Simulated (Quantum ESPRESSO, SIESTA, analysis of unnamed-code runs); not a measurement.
# Where As_Al puts its levels in AlAs (F-43m) (SIESTA), part 2 of 3

Question: at which Fermi levels does As_Al in AlAs (F-43m) change its charge? Model: a cell of 54 host atoms with 1 Al taken out and 1 As put in.

SIESTA 5.4.2; SIESTA numerical-orbital DFT, PBEsol, DZP basis, PseudoDojo 0.4.1 potentials converted to PSML; charged supercells in a uniform background, point-charge correction with alignment at far sites.

So far. Step 2 (Band edges): The gap at this level is 1.52 eV.

**3. Relaxing each charge state**

Level of this step: SIESTA numerical-orbital DFT, PBEsol, DZP basis, PseudoDojo 0.4.1 potentials converted to PSML; relaxation of all atoms of a defect supercell at fixed charge in a uniform background (SIESTA).

Each state starts from the atoms near the defect displaced at random, so that no symmetry of the ideal site is imposed. An odd electron count needs spin polarisation, and the total moment is held fixed to keep the state apart from its neighbours in spin. Charge +1 is shown in full.

defect.fdf

```
SystemName                      Al13As14
SystemLabel                     defect
NumberOfSpecies                 2
NumberOfAtoms                   54
%block ChemicalSpeciesLabel
  1   13 Al
  2   33 As
%endblock ChemicalSpeciesLabel
LatticeConstant                 1.0 Ang
%block LatticeVectors
     0.007860000     8.549952000     8.549952000
     8.549952000     0.007860000     8.549952000
     8.549952000     8.549952000     0.007860000
%endblock LatticeVectors
AtomicCoordinatesFormat         Fractional
%block AtomicCoordinatesAndAtomicSpecies
     0.000022914     0.000022914     0.000022914  1
     0.083308958     0.083308958     0.083308958  2
     0.000022914     0.000022914     0.333356247  1
     0.083308958     0.083308958     0.416642292  2
     0.000869428     0.000952750     0.661860042  1
     0.083308958     0.083308958     0.749975625  2
     0.000022914     0.333356247     0.000022914  1
     0.083308958     0.416642292     0.083308958  2
     0.000022914     0.333356247     0.333356247  1
     0.083308958     0.416642292     0.416642292  2
     0.000022914     0.333356247     0.666689580  1
     0.083308958     0.416642292     0.749975625  2
     0.001257258     0.667967902    -0.004970048  1
     0.083308958     0.749975625     0.083308958  2
     0.000022914     0.666689580     0.333356247  1
     0.083308958     0.749975625     0.416642292  2
    -0.002686303     0.670454370     0.668627386  1
     0.081059035     0.747370760     0.754708436  2
     0.333356247     0.000022914     0.000022914  1
     0.416642292     0.083308958     0.083308958  2
     0.337534920    -0.003262674     0.331236209  1
     0.416642292     0.083308958     0.416642292  2
     0.334855895     0.003120505     0.661956775  1
     0.416642292     0.083308958     0.749975625  2
     0.335625409     0.331958611    -0.004069449  1
     0.416642292     0.416642292     0.083308958  2
     0.333356247     0.333356247     0.333356247  1
     0.416642292     0.416642292     0.416642292  2
     0.335220044     0.334612965     0.661641749  1
     0.415432436     0.415347077     0.747493774  2
     0.330725898     0.670663872    -0.002955056  1
     0.416642292     0.749975625     0.083308958  2
     0.336515825     0.669286812     0.331154739  1
     0.418238416     0.745943194     0.415366928  2
     0.335287116     0.663914492     0.663763271  2
     0.411615512     0.751042321     0.751958666  2
     0.666689580     0.000022914     0.000022914  1
     0.749975625     0.083308958     0.083308958  2
     0.666689580     0.000022914     0.333356247  1
     0.749975625     0.083308958     0.416642292  2
     0.666689580     0.000022914     0.666689580  1
     0.749975625     0.083308958     0.749975625  2
     0.666689580     0.333356247     0.000022914  1
     0.749975625     0.416642292     0.083308958  2
     0.666689580     0.333356247     0.333356247  1
     0.749975625     0.416642292     0.416642292  2
     0.667710906     0.328464326     0.669571861  1
     0.749975625     0.416642292     0.749975625  2
     0.666689580     0.666689580     0.000022914  1
     0.749975625     0.749975625     0.083308958  2
     0.663834943     0.670555313     0.330543542  1
     0.749975625     0.749975625     0.416642292  2
     0.663005943     0.671168260     0.665893244  1
     0.749975625     0.749975625     0.749975625  2
%endblock AtomicCoordinatesAndAtomicSpecies
%block kgrid.MonkhorstPack
    2   0   0  0.50
    0   2   0  0.50
    0   0   2  0.50
%endblock kgrid.MonkhorstPack
XC.Functional                   GGA
XC.Authors                      PBEsol
PAO.BasisSize                   DZP
PAO.EnergyShift                 0.005 Ry
Mesh.Cutoff                     300 Ry
NetCharge                       1.0
Spin                            polarized
%block DM.InitSpin
    18   0.200
    30   0.200
    34   0.200
    35   0.200
    36   0.200
%endblock DM.InitSpin
Spin.Fix                        true
Spin.Total                      1.0
OccupationFunction              FD
ElectronicTemperature           0.01 eV
MaxSCFIterations                150
SCF.MustConverge                true
SCF.Mixer.Method                Pulay
SCF.Mixer.Weight                0.1
SCF.Mixer.History               10
SCF.DM.Tolerance                3.0e-4
SCF.H.Tolerance                 3.0e-3 eV
WriteForces                     true
Charge.Mulliken                 end
SaveRho                         true
SaveElectrostaticPotential      true
Charge.Hirshfeld                end
Charge.Voronoi                  end
MD.TypeOfRun                    Broyden
MD.Steps                        90
MD.MaxForceTol                  0.04 eV/Ang
MD.MaxDispl                     0.15 Ang
WriteCoorStep                   true
AtomCoorFormatOut               Fractional
```

Command:

```console
OMP_NUM_THREADS=1 siesta defect.fdf > defect.out
```

What it wrote:

```text
Version         : 5.4.2

                           ***********************
                           *  WELCOME TO SIESTA  *
                           ***********************

[...]
reinit: Reading from file defect.fdf

reinit: -----------------------------------------------------------------------
reinit: System Name: Al13As14
reinit: -----------------------------------------------------------------------
reinit: System Label: defect
reinit: -----------------------------------------------------------------------

[...]
initatom: Reading input for the pseudopotentials and atomic orbitals ----------
Species number:   1 Atomic number:   13 Label: Al
Species number:   2 Atomic number:   33 Label: As

[... pseudopotential checks and orbital generation ...]

prinput: Basis input

PAO.BasisType split

%block ChemicalSpeciesLabel
    1   13 Al                      # Species index, atomic number, species label
    2   33 As                      # Species index, atomic number, species label
%endblock ChemicalSpeciesLabel

%block PAO.Basis                 # Define Basis set
# WARNING: This information might be incomplete!
Al                    2                    # Species label, number of l-shells
 n=3   0   2                         # n, l, Nzeta
   6.641      4.635
   1.000      1.000
 n=3   1   2 P   1                   # n, l, Nzeta, Polarization, NzetaPol
   8.738      6.223
   1.000      1.000
As                    4                    # Species label, number of l-shells
 n=4   0   2                         # n, l, Nzeta
   5.233      3.543
   1.000      1.000
 n=4   1   2                         # n, l, Nzeta
   6.885      4.743
   1.000      1.000
 n=3   2   1                         # n, l, Nzeta
   2.743
   1.000
 n=4   2   1                         # n, l, Nzeta
   6.885
   1.000
%endblock PAO.Basis

prinput: ----------------------------------------------------------------------

coor:   Atomic-coordinates input format  =     Fractional

[...]
siesta: System type = bulk

initatomlists: Number of atoms, orbitals, and projectors:     54   842   972

[... echo of the settings ...]

siesta: k-grid: Number of k-points = 4
siesta: k-points from Monkhorst-Pack grid
siesta: k-cutoff (effective) =    12.080 Ang
siesta: k-point supercell and displacements
siesta: k-grid:     2     0     0      0.500
siesta: k-grid:     0     2     0      0.500
siesta: k-grid:     0     0     2      0.500

diag: Algorithm                                     = D&C
diag: Absolute tolerance                            =  0.100E-15
diag: Orthogonalization factor                      =  0.100E-05

superc: Internal auxiliary supercell:     3 x     3 x     3  =      27
superc: Number of atoms, orbitals, and projectors:   1458  22734  26244

                     ====================================
                        Begin Broyden opt. move =      0
                     ====================================

[...]
superc: Internal auxiliary supercell:     3 x     3 x     3  =      27
superc: Number of atoms, orbitals, and projectors:   1458  22734  26244

outcell: Unit cell vectors (Ang):
        0.007860    8.549952    8.549952
        8.549952    0.007860    8.549952
        8.549952    8.549952    0.007860

outcell: Cell vector modules (Ang)   :   12.091461   12.091461   12.091461
outcell: Cell angles (23,13,12) (deg):     59.9392     59.9392     59.9392
outcell: Cell volume (Ang**3)        :   1248.3080
[...]
Initializing Density Matrix...

[...]
DM filled with atomic data (user-defined):
Note: For starting DM, Qtot, Tr[D*S] =        497.00000000        498.00000000

InitMesh: MESH = 108 x 108 x 108 = 1259712
InitMesh: Mesh cutoff (required, used) =   300.000   330.434 Ry

[...]
iscf     Eharris(eV)        E_KS(eV)     FreeEng(eV)     dDmax     Ef_up Ef_dn(eV) dHmax(eV)
   scf:    1   -82324.476972   -82345.770939   -82345.770939  0.730203 -4.062984 -5.358919  7.997419
[...]
scf:    2   -82193.141823   -82299.204106   -82299.212070  0.262106 -5.093805 -5.176369 33.382650
[...]
scf:    3   -82351.074970   -82348.658713   -82348.658713  0.217456 -4.434797 -5.394213  2.695780
[...]
scf:    4   -82349.621970   -82349.321483   -82349.321483  0.035881 -4.562359 -5.341767  0.650533
[...]
scf:    5   -82349.457951   -82349.410631   -82349.410631  0.003926 -4.533637 -5.300118  0.187693
[...]
scf:    6   -82349.419183   -82349.416911   -82349.416911  0.004221 -4.546745 -5.293183  0.213993
[...]
scf:    7   -82349.399484   -82349.414144   -82349.414144  0.003981 -4.520022 -5.272108  0.457097
[...]
scf:    8   -82349.419886   -82349.421405   -82349.421405  0.003726 -4.549471 -5.276052  0.093127
[...]
scf:    9   -82349.422241   -82349.421994   -82349.421995  0.000379 -4.544947 -5.273548  0.017133
[...]
scf:   10   -82349.422016   -82349.422007   -82349.422007  0.000046 -4.544170 -5.273355  0.008807
[...]
spin moment: {S} , |S| = {        0.0        0.0    1.00000 }     1.00000

SCF Convergence by DM+H criterion
max |DM_out - DM_in|         :     0.0002671356
max |H_out - H_in|      (eV) :     0.0022098239
SCF cycle converged after 12 iterations

Using DM_out to compute the final energy and forces

siesta: E_KS(eV) =           -82349.4220

[...]
Re-using DM from previous geometries...
Number of DMs in history: 1
 DM extrapolation coefficients:
1   1.00000
New DM after history re-use:

[...]
iscf     Eharris(eV)        E_KS(eV)     FreeEng(eV)     dDmax     Ef_up Ef_dn(eV) dHmax(eV)
   scf:    1   -82350.095601   -82350.087249   -82350.087249  0.017257 -4.024491 -5.253471  0.070906
[...]
scf:    2   -82350.070474   -82350.082449   -82350.082449  0.000952 -3.987085 -5.215936  0.179733
[...]
scf:    3   -82350.089109   -82350.087856   -82350.087856  0.000743 -4.016282 -5.245242  0.007816
[...]
scf:    4   -82350.087882   -82350.087874   -82350.087874  0.000053 -4.017464 -5.246450  0.001933
     spin moment: {S} , |S| = {        0.0        0.0    1.00000 }     1.00000

SCF Convergence by DM+H criterion
[...]
SCF cycle converged after 4 iterations

[...]
siesta: E_KS(eV) =           -82350.0879

siesta: Atomic forces (eV/Ang):
     1    0.008227    0.001265   -0.003490
     2   -0.002440   -0.001402   -0.001152
     3   -0.000203   -0.014847    0.006665
     4    0.018069   -0.007898   -0.013629
     5    0.019798    0.000633   -0.007940
     6    0.017414   -0.000061    0.002978
     7   -0.000865   -0.002389   -0.010928
     8    0.007250   -0.007097   -0.009975
     9   -0.004547    0.010639    0.011202
    10   -0.003398   -0.003491    0.001835
[...]
50    0.003295   -0.000080   -0.007359
    51    0.002979    0.002416   -0.007924
    52   -0.000716   -0.000556    0.011369
    53   -0.023631    0.031062    0.019902
    54    0.003788    0.006430    0.008996
   Tot    0.021505    0.033062   -0.009279
   Max    0.032665
   Res    0.009720    sqrt( Sum f_i^2 / 3N )
   Max    0.032665    constrained

Stress tensor Voigt[x,y,z,yz,xz,xy] (kbar):       -5.04       -5.00       -5.03        0.37        0.26        0.38
[...]
outcoor: Relaxed atomic coordinates (fractional):
   -0.00041824    0.00074606   -0.00010077   1       1  Al
    0.08306905    0.08348527    0.08310644   2       2  As
   -0.00027377    0.00035702    0.33271702   1       3  Al
    0.08384730    0.08371801    0.41485926   2       4  As
   -0.00000674    0.00489402    0.66333584   1       5  Al
    0.08246561    0.08419761    0.75005724   2       6  As
   -0.00020511    0.33303109    0.00009059   1       7  Al
    0.08330912    0.41589780    0.08334049   2       8  As
    0.00028083    0.33357080    0.33319743   1       9  Al
    0.08322395    0.41666855    0.41667321   2      10  As
   -0.00056241    0.33395873    0.66638193   1      11  Al
    0.08247507    0.41666531    0.75025896   2      12  As
   -0.00063028    0.66438996    0.00460320   1      13  Al
    0.08188871    0.75092698    0.08403621   2      14  As
   -0.00010290    0.66624868    0.33390758   1      15  Al
    0.08279632    0.75064554    0.41622593   2      16  As
   -0.00165038    0.66529643    0.66485368   1      17  Al
    0.07134087    0.75419411    0.75368642   2      18  As
    0.33217292    0.00066484   -0.00014504   1      19  Al
    0.41764172    0.08268091    0.08202119   2      20  As
[...]
0.66764176    0.33296986    0.33270415   1      45  Al
    0.75057291    0.41609392    0.41625670   2      46  As
    0.67205453    0.33161160    0.66491371   1      47  Al
    0.74957016    0.41706505    0.75038030   2      48  As
    0.66697469    0.66550683    0.00018050   1      49  Al
    0.74973263    0.75048827    0.08209989   2      50  As
    0.67220252    0.66467254    0.33165943   1      51  Al
    0.75007734    0.75077707    0.41613270   2      52  As
    0.66931828    0.66582217    0.66479508   1      53  Al
    0.74858517    0.75073064    0.75039260   2      54  As

[...]
siesta: Final energy (eV):
siesta:  Band Struct. =  -13342.424898
siesta:       Kinetic =   58600.503658
siesta:       Hartree =   28780.610239
[...]
siesta:         Exch. =  -17567.839230
siesta:         Corr. =   -1103.807412
[...]
siesta:   Exch.-corr. =  -18671.646643
siesta:  Ion-electron = -116575.840969
siesta:       Ion-ion =  -34483.714160
[...]
siesta:         Total =  -82350.087874
siesta:      Fermi_up =      -4.017464
siesta:      Fermi_dn =      -5.246450

siesta: Stress tensor (static) (eV/Ang**3):
siesta:    -0.003146    0.000237    0.000163
siesta:     0.000237   -0.003124    0.000230
siesta:     0.000163    0.000230   -0.003141

siesta: Cell volume =       1248.307959 Ang**3

siesta: Pressure (static):
siesta:                Solid            Molecule  Units
siesta:           0.00003417          0.00003288  Ry/Bohr**3
siesta:           0.00313692          0.00301864  eV/Ang**3
siesta:           5.02590502          4.83639205  kBar

[...]
mulliken: Qtot =      249.000

[...]
mulliken: Qtot =      248.000

Mulliken Atomic Populations:
Atom #   charge [q] valence [e]      Sz [e]  Species
     1    -0.435603    3.435603   -0.000307  Al
     2     0.480117   14.519883    0.000109  As
     3    -0.434763    3.434763   -0.000236  Al
     4     0.495684   14.504316   -0.000949  As
     5    -0.459871    3.459871    0.018085  Al
     6     0.495769   14.504231   -0.000551  As
     7    -0.434878    3.434878   -0.000242  Al
     8     0.495966   14.504034   -0.000938  As
     9    -0.434209    3.434209    0.001557  Al
    10     0.487984   14.512016   -0.000015  As
    11    -0.434057    3.434057    0.001141  Al
    12     0.496117   14.503883   -0.001158  As
    13    -0.459570    3.459570    0.018076  Al
    14     0.495657   14.504343   -0.000565  As
    15    -0.434527    3.434527    0.001063  Al
    16     0.496453   14.503547   -0.001165  As
    17    -0.460556    3.460556    0.015255  Al
    18     0.373946   14.626054    0.155840  As
    19    -0.466435    3.466435    0.000442  Al
    20     0.470687   14.529313    0.014657  As
[...]
45    -0.435353    3.435353   -0.000232  Al
    46     0.496135   14.503865   -0.000956  As
    47    -0.459941    3.459941    0.018057  Al
    48     0.495033   14.504967   -0.000455  As
    49    -0.465455    3.465455    0.000390  Al
    50     0.471161   14.528839    0.014623  As
    51    -0.459885    3.459885    0.017923  Al
    52     0.495345   14.504655   -0.000535  As
    53    -0.459004    3.459004    0.016274  Al
    54     0.470255   14.529745    0.017487  As
 Total     1.000000                1.000000

[...]
Job completed
```

The steps and moves of this run count from the displaced start.

Relaxation path:

```csv
step,energy less that of the first step (eV),largest force (eV/Å)
0,0.0000,1.3082
1,-0.2769,0.8937
2,-0.5757,0.4344
3,-0.6447,0.2020
4,-0.6642,0.0451
5,-0.6659,0.0438
```

The atoms that moved most (Å):

```csv
atom,dx,dy,dz,length
As36,0.047,0.072,0.096,0.129
As30,-0.061,0.096,-0.056,0.127
As34,-0.037,-0.073,0.090,0.122
As18,0.049,-0.092,-0.025,0.107
Al33,-0.036,-0.044,-0.080,0.098
Al13,0.051,0.066,-0.047,0.095
Al51,-0.041,0.081,0.021,0.093
Al17,-0.076,-0.024,-0.035,0.087
```

Neighbours of As35 at the end:

```csv
atom,distance (Å)
As18,2.586
As34,2.588
As30,2.590
As36,2.591
Al25,4.050
Al53,4.056
Al29,4.059
Al17,4.060
Al47,4.061
Al33,4.063
Al13,4.064
Al21,4.064
Al51,4.065
Al5,4.065
Al31,4.070
Al23,4.088
```

Energies on the run's own zero. States near gap, by row:

```csv
spin,k,band,energy (eV),filled by count
up,0,245,-5.89,1
up,0,246,-5.89,1
up,0,247,-5.496,1
up,0,248,-5.495,1
up,0,249,-5.174,1
up,0,250,-3.546,0
up,0,251,-3.52,0
up,0,252,-3.508,0
up,0,253,-3.137,0
up,1,245,-6,1
up,1,246,-5.898,1
up,1,247,-5.813,1
up,1,248,-5.619,1
up,1,249,-4.733,1
up,1,250,-3.757,0
up,1,251,-3.185,0
up,1,252,-3.107,0
up,1,253,-2.971,0
down,0,244,-6.036,1
down,0,245,-5.878,1
down,0,246,-5.878,1
down,0,247,-5.485,1
down,0,248,-5.484,1
down,0,249,-5.01,0
down,0,250,-3.479,0
down,0,251,-3.453,0
down,0,252,-3.443,0
down,1,244,-6.05,1
down,1,245,-5.987,1
down,1,246,-5.888,1
down,1,247,-5.801,1
down,1,248,-5.608,1
down,1,249,-4.57,0
down,1,250,-3.713,0
down,1,251,-3.118,0
down,1,252,-3.039,0
```

Spin density in the ac plane at fractional y = 0.667, through the centre, with atoms of Al and As within 0.45 Å of it.

Ten even steps from '0' (-0.10 × 1e-2 e/Å³) to '9' (2.44 × 1e-2 e/Å³), each cell a mean:
```
0000000000000000000000000000000111
0000000000000011000000000000000111
1000110000100001110000000000000111
1001221000112211111000000000000111
1113652000013552111110000000000011
1013884013321487310010011100110001
0002563028985136520000001110011000
0000222029526721221000000100000000
0000011015955961011000000000000000
0000000001367741000000000000000000
0000000000001100000000000000000000
0000000000112454211000000000000000
0000000000013698531000000000000000
0000000000001234321000000000000000
0000000000000001100000000000000000
0000000000000001111000000000000000
0000000000000011111111000000000000
0000000000000000111111100000000000
0000000000001110000000000000000000
0000000000000111000000000110000000
0000000000000000000000000000000000
0000000000001110000000000000110000
0000000000001111000000000000010000
0000000000000010000000000000000000
```
Columns run along a (12.1 Å), rows up along c (12.1 Å). Atoms in or near the plane, at fractional coordinates: Al at (0.00, 0.00), Al at (0.00, 0.33), Al at (0.00, 0.66), Al at (0.33, 0.00), Al at (0.33, 0.33), As at (0.33, 0.67), Al at (0.67, 0.00), Al at (0.67, 0.33), Al at (0.67, 0.66).

(Part 2 of 3 ends here.)

[Logs are printed without paths, hosts, clocks, repeated set-up lines and the standing remarks that a program may print on its own settings, such as how far it seeks lower states.]

[Hosts, paths, dates, database ids (printed as entryN), source tags and the programs' standing remarks are cut or masked in the printed files.]

[For some hosts the program warned that the k-mesh of the response run may be too coarse for force constants and the static dielectric constant; such warnings are not shown here.]

[Charge tables in the logs are Mulliken or Hirshfeld populations, whose sizes and signs can differ; where basis functions stand at a vacancy, SIESTA counts their charge against the missing atom's valence.]

[In relaxation paths of CP2K, step 0 can be the structure after the first move, since the trajectory file begins there, and the last row can be the final structure solved once more.]

[This study's Quantum ESPRESSO runs used version 7.5.]
